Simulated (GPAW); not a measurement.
**CsBr: what the settings do to the optical spectrum**

Settings are changed, step by step, from a base run on CsBr. The cell comes from an older database entry, whose edges can differ from later determinations, mostly by under a per cent.

Main program and level: GPAW 26.7.0; DFT, PBE, plane-wave PAW (GPAW data sets), scalar-relativistic, RPA, optical limit.

The database entry behind the starting cell differs from later determinations by our own check (0.1 to 0.3 % short, probably kX units), so it need not match the best structure at ambient conditions.

### Step 1. The starting structure

The structure is cubic, space group Pm-3m (No. 221). Conventional cell: a = 4.286 Å, b = 4.286 Å, c = 4.286 Å, α = 90.00°, β = 90.00°, γ = 90.00°. Cs has 8 Br at 3.71 Å nearest. Br has 8 Cs at 3.71 Å nearest. Farther neighbours and most contacts between anions are not listed.

### Step 2. Ground state

First the ground state: is it a metal or has it a gap?

This step: DFT, PBE, plane-wave PAW (GPAW data sets), scalar-relativistic, ground state (GPAW 26.7.0).

Input file gs.py:

```python
from ase import Atoms
from ase.dft.bandgap import bandgap
from gpaw import GPAW, PW, FermiDirac

atoms = Atoms(['Cs', 'Br'],
              cell=[[4.286000000000, 0.000000000000, 0.000000000000],
                    [0.000000000000, 4.286000000000, 0.000000000000],
                    [0.000000000000, 0.000000000000, 4.286000000000]],
              scaled_positions=[[0.000000000000, 0.000000000000, 0.000000000000],
                                [0.500000000000, 0.500000000000, 0.500000000000]],
              pbc=[True, True, True])
atoms.calc = GPAW(mode=PW(500), xc='PBE', kpts={'size': (5, 5, 5), 'gamma': True},
                  occupations=FermiDirac(0.05), maxiter=150, txt='gs.txt')
print('energy (eV)', atoms.get_potential_energy())
print('Fermi level (eV)', atoms.calc.get_fermi_level())
print('valence electrons', atoms.calc.get_number_of_electrons())
print('gap (eV)', bandgap(atoms.calc, output=None)[0])
print('direct gap (eV)', bandgap(atoms.calc, direct=True, output=None)[0])
atoms.calc.write('gs.gpw')
```

The run is started by

```sh
$ OMP_NUM_THREADS=1 python gs.py
```

Numbers of over 12 decimals in the logs are rounded to 6 here.

The program printed:

```text
__  _  _
 | _ |_)|_||  |
 |__||  | ||/\| - 26.7.0

Versions:
  Python: 3.12.14
  ASE:    3.29.0
  Numpy:  2.5.5
  Scipy:  1.18.1
  Libxc:  7.0.0

Input parameters:
  mode=PW(ecut=500.0),
  kpts=MonkhorstPack(size=(5, 5, 5), gamma=True),
  maxiter=150,
  occupations=Occupations(name='fermi-dirac', width=0.05, fixmagmom=False),
  xc=XC(name='PBE')

Diagonalizing LCAO Hamiltonian
Converting LCAO to pw mode
[...]
|          1 |       -10.086 |     2.000 |
|          2 |        -4.105 |     2.000 |
[...]
|          7 |         2.268 |     2.000 |
|          8 |         6.798 |     0.000 |

Gap: 4.530 eV
Transition (v -> c):
  (s=0, k=0, n=7, [0.00, 0.00, 0.00]) -> (s=0, k=0, n=8, [0.00, 0.00, 0.00])
No difference between direct/indirect transitions

--- standard output ---
energy (eV) -5.963834
Fermi level (eV) 4.165117
valence electrons 16.0
gap (eV) 4.529795
direct gap (eV) 4.529795
[key lines of the parts left out:]
Converged in 9 steps
Free energy:      -5.963834
dipole moment: (-24.105569, -24.105569, -24.105569)  # |e|*Ang
```

The job ended after 4.5 s (1 thread of Arm Neoverse V1, shared host; peak memory 0.14 GiB).

Numbers from this step:

```
energy                 : -5.964 eV
Fermi energy           : 4.165 eV
gap on the k-mesh      : 4.530 eV
direct gap on the mesh : 4.530 eV
electrons              : 16
```

There is a gap, 4.53 eV on this mesh (points off the mesh can give less), so no carriers' term is needed.

### Step 3. Bands for the response

The response needs many more empty bands than the density does.

This step: DFT, PBE, plane-wave PAW (GPAW data sets), scalar-relativistic, bands at fixed density (GPAW 26.7.0).

Input file nscf.py:

```python
from ase.dft.bandgap import bandgap
from gpaw import GPAW, FermiDirac

calc = GPAW('gs.gpw').fixed_density(kpts={'size': (8, 8, 8), 'gamma': True}, nbands=52, convergence={'bands': 46},
                                    occupations=FermiDirac(0.001), txt='nscf.txt')
print('gap (eV)', bandgap(calc, output=None)[0])
print('direct gap (eV)', bandgap(calc, direct=True, output=None)[0])
print('top band over the Fermi level (eV)', min(calc.get_eigenvalues(kpt=k)[45] for k in range(len(calc.get_ibz_k_points()))) - calc.get_fermi_level())
calc.write('full.gpw', mode='all')
```

The run is started by

```sh
$ OMP_NUM_THREADS=1 python nscf.py
```

The program printed:

```text
Diagonalizing LCAO Hamiltonian
Converting LCAO to pw mode
convergence criteria:
- Maximum integral of absolute [eigenst]ate change: 4e-08 eV^2 / valence electron
maximum number of iterations: 150

SCF iterations
|iter     |      energy | eigst |  dens |
|iter:   1||             | +3.85 |       |
|iter:   2||             | +2.57 |       |
|iter:   3||             | +1.54 |       |
[...]
|iter:  13||             | -6.68 |       |
|iter:  14||             | -7.21 |       |
|iter:  15||             | -7.73c|       |
SCF steps: 15
  __  _  _
 | _ |_)|_||  |
 |__||  | ||/\| - 26.7.0

Versions:
  Python: 3.12.14
  ASE:    3.29.0
  Numpy:  2.5.5
  Scipy:  1.18.1
  Libxc:  7.0.0

Input parameters:
  mode=PW(ecut=500.0),
  convergence={'bands': 46},
  gpts=array([24, 24, 24]),
  kpts=MonkhorstPack(size=(8, 8, 8), gamma=True),
  maxiter=150,
  nbands=52,
  occupations=Occupations(name='fermi-dirac', width=0.001, fixmagmom=False),
  parallel={},
  xc=XC(name='PBE')

--- standard output ---
gap (eV) 4.529795
direct gap (eV) 4.529795
top band over the Fermi level (eV) 29.518754
```

Elapsed: 85 s, on 1 thread; peak memory 0.22 GiB.

### Step 4. Dielectric function, RPA

Transitions between filled and empty bands, summed over the zone, give the optical response, so mesh, band count and broadening shape it.

The induced potential is part of this response.

This step: DFT, PBE, plane-wave PAW (GPAW data sets), scalar-relativistic, RPA, optical limit (GPAW 26.7.0).

Input file df.py:

```python
from gpaw.response.df import DielectricFunction

df = DielectricFunction('full.gpw', frequencies={'type': 'nonlinear', 'domega0': 0.03, 'omega2': 8},
                        ecut=60,
                        eta=0.15,
                        nbands=46,
                        txt='df.txt')
for direction in ['x']:
    df.get_dielectric_function(xc='RPA', direction=direction, filename=f'df_{direction}.csv')
```

The run is started by

```sh
$ OMP_NUM_THREADS=1 python df.py
```

The program printed:

```text
Using integrator: PointIntegrator
NonLinearFrequencyDescriptor(from 0.000 to 54.352 eV, 476 points)
Nonperiodic BCs:  [False False False]
Using integrator: PointIntegrator
NonLinearFrequencyDescriptor(from 0.000 to 54.352 eV, 476 points)
Nonperiodic BCs:  [False False False]

Calculating chi0 body with:
    Ground state adapter containing:
    Number of spins: 1
    Number of kpoints: 512
    Number of irreducible kpoints: 35
    Number of completely occupied states: 8
    Number of partially occupied states: 8

    Linear response parametrization:
    q_c: [0.0, 0.0, 0.0]
[...]
Calculating chi0 optical extensions with:
    Ground state adapter containing:
    Number of spins: 1
    Number of kpoints: 512
    Number of irreducible kpoints: 35
    Number of completely occupied states: 8
    Number of partially occupied states: 8

    Linear response parametrization:
    Number of frequency points: 476
    Planewave cutoff: 60.0
    Number of bands: 46
    Number of planewaves: 81
    Broadening (eta): 0.15
Integrating chi0 head and wings.

Symmetries of q_c:
    Direct symmetries (Uq -> q): 48
    Indirect symmetries (TUq -> q): 0
In total 48 allowed symmetries.

35 groups of equivalent kpoints. 93.1640625% reduction.

Integral kind: spectral function wings
```

Wall time 11 s (1 thread); peak memory 0.35 GiB.

This step gave:

| Property | Result |
| --- | --- |
| electronic dielectric constant ε∞, mean over x, y and z (by symmetry where fewer were run) | 2.834 |
| main peak of Im epsilon, first axis | 6.726 eV |

The Im ε, E ∥ x has structure finer than the step of the table below, so its rows give means over 0.5 eV, whole bins alone (the curve runs from 0 to 21.9 eV). Peaks (eV: height): 6.71: 4.10, 8.58: 3.38, 13.17: 2.39, 16.54: 2.35, 19.69: 1.34.

Values under the direct gap are tails of Lorentzian lines. The Im ε, E ∥ x by photon energy; means over each step:

photon energy (eV), Im ε, E ∥ x and a bar:
```
      0.5       0.00 
      1.0       0.01 
      1.5       0.01 
      2.0       0.02 
      2.5       0.03 
      3.0       0.04 
      3.5       0.05 
      4.0       0.09 #
      4.5       0.22 ##
      5.0       0.60 #####
      5.5       1.13 #########
      6.0       2.19 ##################
      6.5       3.67 ##############################
      7.0       3.20 ##########################
      7.5       2.64 ######################
      8.0       2.47 ####################
      8.5       3.20 ##########################
      9.0       2.71 ######################
      9.5       1.74 ##############
     10.0       1.18 ##########
     10.5       0.83 #######
     11.0       0.80 #######
     11.5       1.01 ########
     12.0       1.63 #############
     12.5       2.13 #################
     13.0       2.22 ##################
     13.5       1.95 ################
     14.0       1.65 #############
     14.5       1.47 ############
     15.0       1.42 ############
     15.5       1.52 ############
     16.0       1.67 ##############
     16.5       2.17 ##################
     17.0       1.18 ##########
     17.5       0.71 ######
     18.0       0.66 #####
     18.5       0.75 ######
     19.0       0.76 ######
     19.5       1.01 ########
     20.0       1.08 #########
     20.5       0.73 ######
     21.0       0.57 #####
     21.5       0.50 ####
```

### Step 5. ALDA kernel

The adiabatic LDA kernel adds short-range exchange and correlation to the response; in crystals it binds no excitons.

This step: DFT, PBE, plane-wave PAW (GPAW data sets), scalar-relativistic, linear-response TDDFT with the ALDA kernel, optical limit (GPAW 26.7.0).

Edit df.py of step 4 so:

```diff
@@ -8,2 +8,2 @@
 for direction in ['x']:
-    df.get_dielectric_function(xc='RPA', direction=direction, filename=f'df_{direction}.csv')
+    df.get_dielectric_function(xc='ALDA', direction=direction, filename=f'df_{direction}.csv')
```

The run is started by

```sh
$ OMP_NUM_THREADS=1 python df.py
```

The program printed:

```text
Using integrator: PointIntegrator
NonLinearFrequencyDescriptor(from 0.000 to 54.352 eV, 476 points)
Nonperiodic BCs:  [False False False]
Using integrator: PointIntegrator
NonLinearFrequencyDescriptor(from 0.000 to 54.352 eV, 476 points)
Nonperiodic BCs:  [False False False]

Calculating chi0 body with:
    Ground state adapter containing:
    Number of spins: 1
    Number of kpoints: 512
    Number of irreducible kpoints: 35
    Number of completely occupied states: 8
    Number of partially occupied states: 8

    Linear response parametrization:
    q_c: [0.0, 0.0, 0.0]
[...]
Calculating chi0 optical extensions with:
    Ground state adapter containing:
    Number of spins: 1
    Number of kpoints: 512
    Number of irreducible kpoints: 35
    Number of completely occupied states: 8
    Number of partially occupied states: 8

    Linear response parametrization:
    Number of frequency points: 476
    Planewave cutoff: 60.0
    Number of bands: 46
    Number of planewaves: 81
    Broadening (eta): 0.15
Integrating chi0 head and wings.

Symmetries of q_c:
    Direct symmetries (Uq -> q): 48
    Indirect symmetries (TUq -> q): 0
In total 48 allowed symmetries.

35 groups of equivalent kpoints. 93.1640625% reduction.

Integral kind: spectral function wings
```

It took 15 s on 1 thread; peak memory 1.1 GiB.

This step gave:

| Property | Result |
| --- | --- |
| electronic dielectric constant ε∞, mean over x, y and z (by symmetry where fewer were run) | 3.030 |
| main peak of Im epsilon, first axis | 6.646 eV |

The Im ε has structure finer than the step of the table below, so its rows give means over 0.5 eV, whole bins alone (the curve runs from 0 to 21.9 eV). Peaks (eV: height): base run 6.71: 4.10, 8.58: 3.38, 13.17: 2.39, 16.54: 2.35, 19.69: 1.34; ALDA kernel 6.66: 4.82, 8.58: 3.38, 12.10: 2.66, 16.34: 2.33, 19.57: 1.23.

The runs together. Im ε against photon energy; means over each step:

```tsv
photon energy (eV)	base run	ALDA kernel
0.5	0.00390	0.00463
1.0	0.00804	0.00959
1.5	0.0127	0.0152
2.0	0.0184	0.0221
2.5	0.0258	0.0312
3.0	0.0361	0.0441
3.5	0.0526	0.0651
4.0	0.0869	0.110
4.5	0.215	0.279
5.0	0.604	0.821
5.5	1.13	1.60
6.0	2.19	3.23
6.5	3.67	4.69
7.0	3.20	3.24
7.5	2.64	2.62
8.0	2.47	2.59
8.5	3.20	3.24
9.0	2.71	2.59
9.5	1.74	1.58
10.0	1.18	1.16
10.5	0.831	0.866
11.0	0.803	0.907
11.5	1.01	1.33
12.0	1.63	2.29
12.5	2.13	2.42
13.0	2.22	2.43
13.5	1.95	2.05
14.0	1.65	1.68
14.5	1.47	1.59
15.0	1.42	1.75
15.5	1.52	1.80
16.0	1.67	1.99
16.5	2.17	1.99
17.0	1.18	0.847
17.5	0.706	0.628
18.0	0.658	0.689
18.5	0.750	0.867
19.0	0.762	0.917
19.5	1.01	1.09
20.0	1.08	0.824
20.5	0.734	0.617
21.0	0.570	0.504
21.5	0.500	0.477
```

ε∞ goes from 2.83 to 3.03 and the main peak goes from 6.73 to 6.65 eV, at about the same cost with the bands' step included (this step alone took 15 s, against 11 s).

### Step 6. Results

| Property | Result |
| --- | --- |
| electronic dielectric constant ε∞, mean over x, y and z (by symmetry where fewer were run) (RPA) | 2.83 |
| main peak of Im epsilon, first axis | 6.73 eV |

**Reading.** ε∞ moves in “ALDA kernel” (+7 %). On the mesh the gap is 4.53 eV and the least direct gap 4.53 eV. In the base spectrum excitons and phonon-assisted transitions are missing; PBE gaps are as a rule too small, which pulls the onset down and ε∞ up. Spin-orbit coupling is left out although heavy atoms are present. The sum runs over mesh points, so small or evenly spaced maxima can still be ripples of the mesh.

[Machine, clock and banner lines and Python warnings are left out of the logs.]

[Logs are printed without paths, hosts, clocks, repeated set-up lines and the standing remarks that a program may print on its own settings, such as how far it seeks lower states.]

[Hosts, paths, dates, database ids (printed as entryN), source tags and the programs' standing remarks are cut or masked in the printed files.]
